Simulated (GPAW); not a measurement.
**Collinear magnetic orders of DyClO with GPAW**

Does DyClO prefer parallel or opposed moments, or none?

Calculated with GPAW 26.7.0; PBE with U = 6 eV on Dy f; plane waves with GPAW's PAW setups, scalar-relativistic.

## 1. Starting point

Symmetry: P4/nmm, No. 129, tetragonal system. The conventional cell has a = 3.910 Å, b = 3.910 Å, c = 6.724 Å, α = 90.00°, β = 90.00°, γ = 90.00°. Nearest to Dy lie 4 O at 2.25 Å and 6 Cl at 3.09 to 3.62 Å and 4 Dy at 3.56 Å. Nearest to Cl lie 6 Dy at 3.09 to 3.62 Å and 4 O at 3.18 Å. Nearest to O lie 4 Dy at 2.25 Å. Farther neighbours and most contacts between anions are not listed.

The cell comes from a database of computed structures and need not be the stable phase.

## 2. Order 1, typed as ferro ++

The parallel start comes first: it fits the smallest cell, keeps the most symmetry and shows whether parallel moments form. A Hubbard U of customary size acts on the open shell; it was not fitted to this crystal.

order1.py

```python
import json
import numpy as np
from ase import Atoms
from ase.parallel import paropen, parprint
from gpaw import GPAW

atoms = Atoms(['Dy', 'Dy', 'Cl', 'Cl', 'O', 'O'],
    cell=[[3.910189, 0.0, 0.0],
         [0.0, 3.910189, 0.0],
         [0.0, 0.0, 6.723644]],
    scaled_positions=[[0.0, 0.5, 0.166866],
         [0.5, 0.0, 0.833134],
         [0.0, 0.5, 0.627766],
         [0.5, 0.0, 0.372234],
         [0.0, 0.0, 0.0],
         [0.5, 0.5, 0.0]],
    pbc=True,
    magmoms=[5.0, 5.0, 0.0, 0.0, 0.0, 0.0])
atoms.calc = GPAW(mode={'name': 'pw', 'ecut': 700},
    xc='PBE',
    kpts={'size': (6, 6, 4), 'gamma': True},
    occupations={'name': 'fermi-dirac', 'width': 0.1},
    convergence={'density': 1e-05, 'energy': 1e-05},
    maxiter=200,
    setups={'Dy': ':f,6.0'},
    txt='order1.txt')
e = atoms.get_potential_energy(force_consistent=True)
res = {'free_energy': e, 'energy_sigma0': atoms.get_potential_energy(), 'fermi_energy': atoms.calc.get_fermi_level()}
res['moments'] = atoms.get_magnetic_moments().tolist()
res['total'] = atoms.get_magnetic_moment()
parprint('site moments (muB):', np.round(res['moments'], 3))
parprint(f"total moment: {res['total']:.3f} muB")
parprint(f'free energy: {e:.6f} eV')
atoms.calc.write('order1.gpw')
with paropen('results.json', 'w') as f:
    json.dump(res, f)
```

On the command line:

```bash
> OMP_NUM_THREADS=1 mpirun -n 4 gpaw python order1.py > order1.log
```

Planned after this: run 2 (antiferro +-); order 3, typed as antiferro q=(0,0,1/2) +--+; order 4, typed as antiferro q=(1/2,1/2,0) +-+-; order 5, typed as antiferro q=(0,0,1/2) +-+-; order 6, typed as no spin polarisation; the states side by side. Settings of the main run: cutoff 700 eV, 3×6×4 k-mesh, fermi-dirac occupations, smearing width 0.1 eV, mesh matched on, collinear spin, starting moments 5 -5 5 -5 0 0 0 0 0 0 0 0 μB.

**Question.** What will these runs give for the largest site moment?

Opposed moments of equal size cancel, so the cell has no net moment. Symmetry leaves 3 kinds of site among the 12 atoms, and equivalent atoms carry values of equal size. The lowest state found is antiferromagnetic, reached from the start antiferro q=(1/2,1/2,0) +-+-, with moments up to 4.96 μB.

| Quantity | Value |
| --- | --- |
| lowest state found | antiferromagnetic (started as antiferro q=(1/2,1/2,0) +-+-) |
| largest site moment | 4.96 μB |
| next state | antiferromagnetic, 0.0305 meV a seeded atom higher |
| run without spin seeds, over the lowest | 8188 meV a seeded atom |

The two lowest states lie so close that the mesh, the functional or spin–orbit coupling could swap them. Under a U a spinless open shell is left with part-filled orbitals, which the U penalises, so its energy is no clean measure of what the moments gain. This is the lowest of 6 finished starts, no proof of the ground state. Open f shells have many stationary orbital fillings, so the state need not be the lowest, and spin-only moments miss the orbital part.

Wall times in the study that this comes from, which may hold more runs than are used here (GPAW, whole script, PBE+U, DyClO, cutoff 700 eV), all on 4 MPI ranks of Arm Neoverse V2, shared host:

| atoms | k-mesh | runs | wall time |
| --- | --- | --- | --- |
| 6 | 6×6×4 | 3 | 38 s to 2.1 min each |
| 12 | 6×6×2 | 2 | 4.7 to 7.1 min each |
| 12 | 3×6×4 | 1 | 15 min |

[Logs and program files are shortened in this print: banners, set-up blocks, solver, clock and traceback lines can be left out without a mark of their own.]

[Logs are printed without paths, hosts, clocks, repeated set-up lines and the standing remarks that a program may print on its own settings, such as how far it seeks lower states.]

[Hosts, paths, dates, database ids (printed as entryN), source tags and the programs' standing remarks are cut or masked in the printed files.]

[Where a cell is said to come from a database of computed structures, the database is the Materials Project.]
